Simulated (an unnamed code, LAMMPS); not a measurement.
## How settings change the result for liquid Al2O3 at 3000 K (125 atoms)

One fixed geometry of liquid Al2O3 at 3000 K (125 atoms) is solved on a ladder of settings. A setting counts as converged where the r.m.s. difference of forces stays under 1 % of the r.m.s. force.

Calculated with the unnamed code; Kohn-Sham DFT, PBE, PAW (set soft_2), plane waves.

Report form: the programs' logs are mostly left out.

## Step 1: The structure

The cell holds 125 atoms: 50 Al and 75 O. Its edges and angles: a = 11.504 Å, b = 11.504 Å, c = 11.504 Å, α = 90.0°, β = 90.0°, γ = 90.0°. 125 atoms (50 Al, 75 O) placed at random at 2.78 g/cm³, melted at 4500 K for 20 ps at fixed volume with the Morse and Coulomb pair potential with partial charges (Pedone, Malavasi, Menziani, Cormack and Segre, J. Phys. Chem. B 110, 11780 (2006)). Snapshot at the end of a hold of 20 ps at 3000 K and fixed volume.

Before any run, some limits are plain. The starting topology of bonds comes from the classical model, and needn't be the one that DFT or experiment would give. Sampling is at Γ alone, for a cell whose shortest periodic width is 12 Å.

## Step 2: The classical run that made the cell

A classical potential makes the cell, at a small fraction of what the same run would cost in DFT.

This step: classical MD, Morse and Coulomb pair potential with partial charges (Pedone, Malavasi, Menziani, Cormack and Segre, J. Phys. Chem. B 110, 11780 (2006)) (LAMMPS 22 Jul 2025 - Update 4).

in.lmp

```
# melt-quench of Al50O75
units metal
atom_style charge
boundary p p p
region box block 0 11.5042 0 11.5042 0 11.5042
create_box 2 box
mass 1 26.9815   # Al
mass 2 15.9990   # O
create_atoms 1 random 50 521 NULL overlap 1.5 maxtry 2000
create_atoms 2 random 75 528 NULL overlap 1.5 maxtry 2000
pair_style hybrid/overlay pedone 5.5 coul/long 8.0
pair_coeff * * coul/long
pair_coeff 1 2 pedone 0.361581 1.900442 2.164818 0.9   # Al-O
pair_coeff 2 2 pedone 0.042395 1.379316 3.618701 22   # O-O
set type 1 charge 1.8
set type 2 charge -1.2
kspace_style pppm 1.0e-4
neigh_modify delay 0 every 1 check yes
thermo_style custom step time temp pe press density
thermo_modify norm yes
timestep 0.002
thermo 100
min_style cg
minimize 1e-4 1e-4 200 2000
reset_timestep 0
velocity all create 4500 522 mom yes dist gaussian
fix lim all nve/limit 0.05
fix lan all langevin 4500 4500 0.2 523 zero yes
thermo 500
run 1000 post no
unfix lim
unfix lan
thermo 1666
fix md all nvt temp 4500 4500 0.2
run 10000 post no
unfix md
thermo 1666
fix md all nvt temp 4500 3000 0.2
run 5000 post no
unfix md
compute msd all msd com yes
thermo 2500
fix md all nvt temp 3000 3000 0.2
run 10000 post no
print "== T3000: mean square displacement over the hold $(c_msd[4]:%.2f) A^2"
unfix md
uncompute msd
write_dump all custom T3000.dump id type xs ys zs modify sort id
```

Run with:

```sh
lmp -in in.lmp -log none -nocite
```

## Step 3: Plane-wave single point

This run is the reference for what follows, at a cutoff of 420 eV.

input.yaml

```yaml
crystal:
  lattice:
    - [11.5042, 0.0, 0.0]
    - [0.0, 11.5042, 0.0]
    - [0.0, 0.0, 11.5042]
  atoms:
    - { symbol: Al, position: [0.65314, 0.68192, 0.29885] }
    - { symbol: Al, position: [0.29172, 0.14787, 0.0689] }
    - { symbol: Al, position: [0.56479, 0.24481, 0.11391] }
    - { symbol: Al, position: [0.3264, 0.33653, 0.8605] }
    - { symbol: Al, position: [0.32333, 0.02505, 0.31852] }
    - { symbol: Al, position: [0.56026, 0.95582, 0.6681] }
    - { symbol: Al, position: [0.11434, 0.47586, 0.91781] }
    - { symbol: Al, position: [0.5233, 0.18764, 0.47486] }
    - { symbol: Al, position: [0.26853, 0.71807, 0.35121] }
    - { symbol: Al, position: [0.19734, 0.5168, 0.43873] }
    - { symbol: Al, position: [0.70446, 0.15392, 0.66443] }
    - { symbol: Al, position: [0.04536, 0.93824, 0.43875] }
    - { symbol: Al, position: [0.74004, 0.10474, 0.93837] }
    - { symbol: Al, position: [0.71468, 0.9309, 0.09532] }
    - { symbol: Al, position: [0.79903, 0.83618, 0.71672] }
    - { symbol: Al, position: [0.7435, 0.30037, 0.48188] }
    - { symbol: Al, position: [0.3755, 0.63691, 0.87434] }
    - { symbol: Al, position: [0.37701, 0.74749, 0.07491] }
    - { symbol: Al, position: [0.07982, 0.4217, 0.22274] }
    - { symbol: Al, position: [0.18982, 0.02194, 0.8991] }
    - { symbol: Al, position: [0.44512, 0.43453, 0.08796] }
    - { symbol: Al, position: [0.46097, 0.03497, 0.98128] }
    - { symbol: Al, position: [0.55288, 0.84038, 0.89336] }
    - { symbol: Al, position: [0.23017, 0.28465, 0.44563] }
    - { symbol: Al, position: [0.18837, 0.61031, 0.13941] }
    - { symbol: Al, position: [0.01331, 0.0179, 0.71035] }
    - { symbol: Al, position: [0.18914, 0.61058, 0.70269] }
    - { symbol: Al, position: [0.9497, 0.19376, 0.53548] }
    - { symbol: Al, position: [0.04784, 0.39386, 0.59794] }
    - { symbol: Al, position: [0.79056, 0.12901, 0.30918] }
    - { symbol: Al, position: [0.59425, 0.9755, 0.29512] }
    - { symbol: Al, position: [0.53247, 0.41478, 0.58466] }
    [... 87 atom lines left out ...]
    - { symbol: O, position: [0.85147, 0.22006, 0.42916] }
    - { symbol: O, position: [0.9932, 0.38366, 0.74502] }
    - { symbol: O, position: [0.7958, 0.70024, 0.78579] }
    - { symbol: O, position: [0.24424, 0.75817, 0.98209] }
    - { symbol: O, position: [0.69987, 0.55409, 0.19427] }
    - { symbol: O, position: [0.82438, 0.69666, 0.27146] }
kpoints:
  mp_grid: { grid: [1, 1, 1] }
hamiltonian:
  xc: pbe
scf:
  occupations: { method: fermi_dirac, width: 0.05 }
output:
  forces: true
  stress: true
  populations: true
  dos:
    method: { smearing: { sigma: 0.1 } }
    de: 0.1
    projected: { site_lists: { Al: [Al], O: [O] } }
  eigenvalues: true
  write_density: true
  write_potential: true
  volumetric_format: npy
  elf: true
```

Run with:

```sh
dft run input.yaml --threads 8 --pin off --max-ram 15872MiB --backend cpu --events-out ev --progress --plain --runs-dir out
```

Run time: 18 s. Hardware: 8 threads of Arm Neoverse V2, shared host; peak memory 2 GiB; 2.3 min of CPU time.

The run gave:

| Property | Result |
| --- | --- |
| free energy | -69516.4913 eV |
| free energy per atom | -556.1319 eV/atom |
| SCF cycles | 12 |
| pressure | 7.95 GPa |
| r.m.s. force component | 2.953 eV/Å |
| longest force | 13.82 eV/Å |
| Fermi energy | 5.78 eV |
| gap (highest filled to lowest empty level) | 0.5735 eV |
| spilling of the projection | 0.009026 |

The r.m.s. force component of 3.0 eV/Å and the pressure of 7.9 GPa set the scale for the differences below.

## Step 4: Cutoff 600 eV

The basis is enlarged, to see how much basis error the reference still holds. It goes from 420 to 600 eV.

input.yaml, the sections that differ from step 3:

```yaml
output:
  forces: true
  stress: true
  populations: true
  dos:
    method: { smearing: { sigma: 0.15 } }
    de: 0.1
    projected: { site_lists: { Al: [Al], O: [O] } }
  eigenvalues: true
basis:
  ecutwfc: "600 eV"
# crystal, kpoints, hamiltonian, scf: as in step 3
```

The job ended after 27 s (8 threads; peak memory 3.2 GiB; 3.4 min of CPU time).

Forces differ from the reference by 0.85 meV/Å r.m.s., 0.029 % of their size, well within a tolerance of 1 %; the energy by -3.7 meV/atom. It took 27 s and 12 cycles; the reference's time can't be set against it, since the two runs asked for unlike analyses.

## Step 5: Dispersion D3(BJ)

Semilocal functionals miss long-range dispersion, so a term for it is added. Such a term doesn't depend on the density, so the levels stay.

This step: Kohn-Sham DFT, PBE+D3(BJ), PAW (set soft_2), plane waves (unnamed code).

input.yaml, the sections that differ from step 4:

```yaml
hamiltonian:
  xc: pbe
  dispersion: d3bj
output:
  forces: true
  stress: true
  populations: intrinsic
  dos:
    method: { smearing: { sigma: 0.08 } }
    de: 0.1
    projected: { site_lists: { Al: [Al], O: [O] } }
  eigenvalues: true
# crystal, kpoints, scf: as in step 4
# basis: removed
```

It took 17 s on 8 threads; peak memory 2 GiB; 2.1 min of CPU time.

Forces differ from the reference by 6.8 meV/Å r.m.s., 0.23 % of their size; the pressure by -2.2 GPa.

## Step 6: Cutoff 250 eV

A lower cutoff means fewer plane waves; the question is what that does to the forces. It goes from 420 to 250 eV.

This step: Kohn-Sham DFT, PBE, PAW (set soft_2), plane waves (unnamed code).

input.yaml, the sections that differ from step 5:

```yaml
hamiltonian:
  xc: pbe
output:
  forces: true
  stress: true
  populations: true
  dos:
    method: { smearing: { sigma: 0.15 } }
    de: 0.1
    projected: { site_lists: { Al: [Al], O: [O] } }
  eigenvalues: true
basis:
  ecutwfc: "250 eV"
# crystal, kpoints, scf: as in step 5
```

Run time: 9.9 s. Hardware: 8 threads; peak memory 1.2 GiB; 72 s of CPU time.

The program notes that the cutoff lies under the one recommended for these potentials.

Forces differ from the reference by 212 meV/Å r.m.s., 7.2 % of their size, far over a tolerance of 1 %; the energy by +1164 meV/atom, the pressure by +2.2 GPa and the gap by -0.071 eV. The setting is coarser than the default on purpose.

## Step 7: Functional LDA

LDA has no gradient correction and tends to overbind.

This step: Kohn-Sham DFT, LDA, PAW (set soft_2), plane waves (unnamed code).

input.yaml: that of step 6 with these lines changed.

```diff
@@ -10,3 +10,3 @@
 hamiltonian:
-  xc: pbe
+  xc: lda
 scf:
@@ -22,3 +22 @@
   eigenvalues: true
-basis:
-  ecutwfc: "250 eV"
```

It took 16 s on 8 threads; peak memory 1.9 GiB; 2 min of CPU time.

Forces differ from the reference by 190 meV/Å r.m.s., 6.4 % of their size; the pressure by -7.7 GPa and the gap by -0.052 eV.

## Step 8: Functional HSE06

HSE06 mixes in a quarter of exact exchange at short range, which counters self-interaction, at a higher cost.

This step: Kohn-Sham DFT, HSE06, PAW (set soft_2), plane waves (unnamed code).

input.yaml, the sections that differ from step 7:

```yaml
hamiltonian:
  xc: hse06
output:
  forces: true
  stress: true
  populations: intrinsic
  dos:
    method: { smearing: { sigma: 0.1 } }
    de: 0.1
    projected: { site_lists: { Al: [Al], O: [O] } }
  eigenvalues: true
# crystal, kpoints, scf: as in step 7
```

It took 4.1 min on 8 threads; peak memory 5.4 GiB; 31 min of CPU time.

The program notes that the exchange threshold is loose for the stress and the SCF threshold is loose for the stress.

Forces differ from the reference by 192 meV/Å r.m.s., 6.5 % of their size; the pressure by -5.2 GPa and the gap by +1.4 eV. It took 4.1 min and 23 cycles; the reference's time can't be set against it, since the two runs asked for unlike analyses.

Numbers from this run:

```yaml
free_energy: -69524.7550 eV
free_energy_per_atom: -556.1980 eV/atom
scf_cycles: 23
pressure: 2.735 GPa
r_m_s_force_component: 2.953 eV/Å
longest_force: 13.77 eV/Å
fermi_energy: 5.402 eV
spacing_of_highest_filled_and_lowest_empty_level: 1.948 eV
```

Length of the force by element and coordination:

```
element  coordination  atoms  mean length of the force (eV/Å)  spread  least  most
     Al           all     50                             4.74    2.86   1.03  13.2
     Al             2      1                             9.07       0   9.07  9.07
     Al             3     20                             4.75    2.77   1.03  10.8
     Al             4     26                             4.61    2.86   1.03  13.2
     Al             5      3                             4.36    2.87   1.52  8.30
      O           all     75                                4    2.67  0.765  13.8
      O             1      3                             2.74    1.24   1.30  4.32
      O             2     38                             4.28    3.19  0.765  13.8
      O             3     34                             3.80    2.00  0.819  10.3
```

Intrinsic-atomic-orbital charges by element and coordination:

| element | coordination | atoms | mean charge (e) | spread | least | most |
| --- | --- | --- | --- | --- | --- | --- |
| Al | all | 50 | 1.40 | 0.037 | 1.30 | 1.51 |
| Al | 2 | 1 | 1.39 | 0 | 1.39 | 1.39 |
| Al | 3 | 20 | 1.41 | 0.042 | 1.36 | 1.51 |
| Al | 4 | 26 | 1.39 | 0.0283 | 1.30 | 1.43 |
| Al | 5 | 3 | 1.36 | 0.0326 | 1.34 | 1.41 |
| O | all | 75 | -0.931 | 0.0312 | -0.990 | -0.862 |
| O | 1 | 3 | -0.940 | 0.051 | -0.983 | -0.868 |
| O | 2 | 38 | -0.938 | 0.0278 | -0.990 | -0.884 |
| O | 3 | 34 | -0.923 | 0.0305 | -0.988 | -0.862 |

Density of states as counts of states in windows of 1 eV (from the Fermi level), total and the larger projections:

```csv
from (eV),to (eV),total,O p,Al p,Al s
-14,-11,0.0,0.0,0.0,0.0
-11,-10,5.8,4.5,0.4,0.8
-10,-9,25.1,19.0,2.1,3.3
-9,-8,39.3,30.8,3.8,3.6
-8,-7,50.5,40.7,5.7,2.8
-7,-6,62.2,52.1,6.7,1.7
-6,-5,66.7,58.0,5.6,1.2
-5,-4,65.4,58.9,3.9,0.8
-4,-3,70.4,65.1,3.0,0.6
-3,-2,42.2,39.7,1.2,0.3
-2,-1,19.9,18.6,0.6,0.1
-1,0,2.6,2.4,0.1,0.0
0,1,1.1,0.1,0.1,0.6
1,2,1.1,0.1,0.2,0.6
2,3,9.7,1.9,3.4,3.0
3,4,16.0,3.0,6.0,4.6
4,5,25.5,4.3,11.8,5.5
```

Between -25 and -14 eV lie 150 more states.

The levels nearest the highest filled one (over half full), pooled over k-points and spins:

```csv
level less the highest filled one (eV),occupation
-0.515,2
-0.381,2
-0.328,2
-0.165,2
-0.0404,2
0,2
1.95,0
3.04,0
3.25,0
3.39,0
3.57,0
3.93,0
```

## Step 9: Support functions high

The cell is solved in localised support functions. Besides, the program derives a nominal cutoff of 631 eV for this run, against the reference's 420.

This step: Kohn-Sham DFT, PBE, PAW (set soft_2), localised support functions (high) (unnamed code).

input.yaml, the sections that differ from step 8:

```yaml
hamiltonian:
  xc: pbe
scf:
  occupations: { method: fermi_dirac, width: 0.05 }
  eigensolver: { kind: { support_functions: { accuracy: high } } }
  max_iter: 150
output:
  forces: true
  stress: true
  populations: true
  dos:
    method: { smearing: { sigma: 0.15 } }
    de: 0.1
    projected: { site_lists: { Al: [Al], O: [O] } }
  eigenvalues: true
# crystal, kpoints: as in step 8
```

Wall time 9 min (8 threads); peak memory 13 GiB; 71 min of CPU time.

The program notes that the band table was not solved further than the SCF left it and it switched symmetry off.

Keys that differ from the reference: support_functions.accuracy = "high" and scf.max_iter = 150.

Forces differ from the reference by 1.1 meV/Å r.m.s., 0.037 % of their size, well within a tolerance of 1 %; the energy by -4.8 meV/atom. It took 9 min and 19 cycles; the reference's time can't be set against it, since the two runs asked for unlike analyses.

## Step 10: A changed input

The input is spoilt on purpose; the run shows how that looks.

This step: Kohn-Sham DFT, PBE, PAW (set soft_2), plane waves (unnamed code).

input.yaml

```yaml
crystal:
  lattice:
    - [9.20336, 0.0, 0.0]
    - [0.0, 9.20336, 0.0]
    - [0.0, 0.0, 9.20336]
  atoms:
    [... the 125 atom lines of step 3 ...]
kpoints:
  mp_grid: { grid: [1, 1, 1] }
hamiltonian:
  xc: pbe
scf:
  occupations: { method: fermi_dirac, width: 0.05 }
  max_iter: 60
output:
  forces: true
```

Run time: 6.9 s. Hardware: 8 threads; peak memory 1.2 GiB; 50 s of CPU time.

The SCF closed, but on a changed input, so its numbers are not taken as the system's.

The fault in the input: a lattice far too small (crystal.lattice = [[9.20336, 0.0, 0.0], [0.0, 9.20336, 0.0], [0.0, 0.0, 9.20336]]). The fix is to restore the lattice.

How far it lies from the reference, the plane-wave single point:

* r.m.s. difference of force components: 13350 meV/Å
* longest difference of force vectors: 54230 meV/Å
* force difference over r.m.s. force: 452.1 %

## Step 11: All settings compared

Differences are against the plane-wave reference (Kohn-Sham DFT, PBE, PAW (set soft_2), plane waves), whose r.m.s. force component is 2.95 eV/Å. Energies are set beside the reference only for runs with its functional, potentials and electron count. The program adds a Pulay correction for the finite basis to its stress, so pressure follows the cutoff otherwise than in a code without one. Times are for 8 threads of Arm Neoverse V2, shared host. The reference's time includes ELF and grids, which some other runs skip.

```
                   run  Δ force, r.m.s. (meV/Å)  share of r.m.s. force (%)  Δ energy (meV/atom)  Δ pressure (GPa)  Δ gap (eV)  cycles     time  host memory (GiB)
             reference                        -                          -                    -                 -           -      12     18 s                2.0
         cutoff 600 eV                    0.853                     0.0289                -3.68            0.0122      7.0e-4      12     27 s                3.2
     dispersion D3(BJ)                     6.83                      0.231                    -             -2.23           0      12     17 s                2.0
         cutoff 250 eV                      212                       7.18                 1164              2.23     -0.0712      13    9.9 s                1.2
        functional LDA                      190                       6.43                    -             -7.74     -0.0517      12     16 s                1.9
      functional HSE06                      192                       6.49                    -             -5.21        1.37      23  4.1 min                5.4
support functions high                     1.10                     0.0373                -4.77            0.0058      8.0e-4      19    9 min                 13
```

(Part 1 of 2 ends here.)

[Logs are printed without paths, hosts, clocks, repeated set-up lines and the standing remarks that a program may print on its own settings, such as how far it seeks lower states.]

[Hosts, paths, dates, database ids (printed as entryN), source tags and the programs' standing remarks are cut or masked in the printed files.]
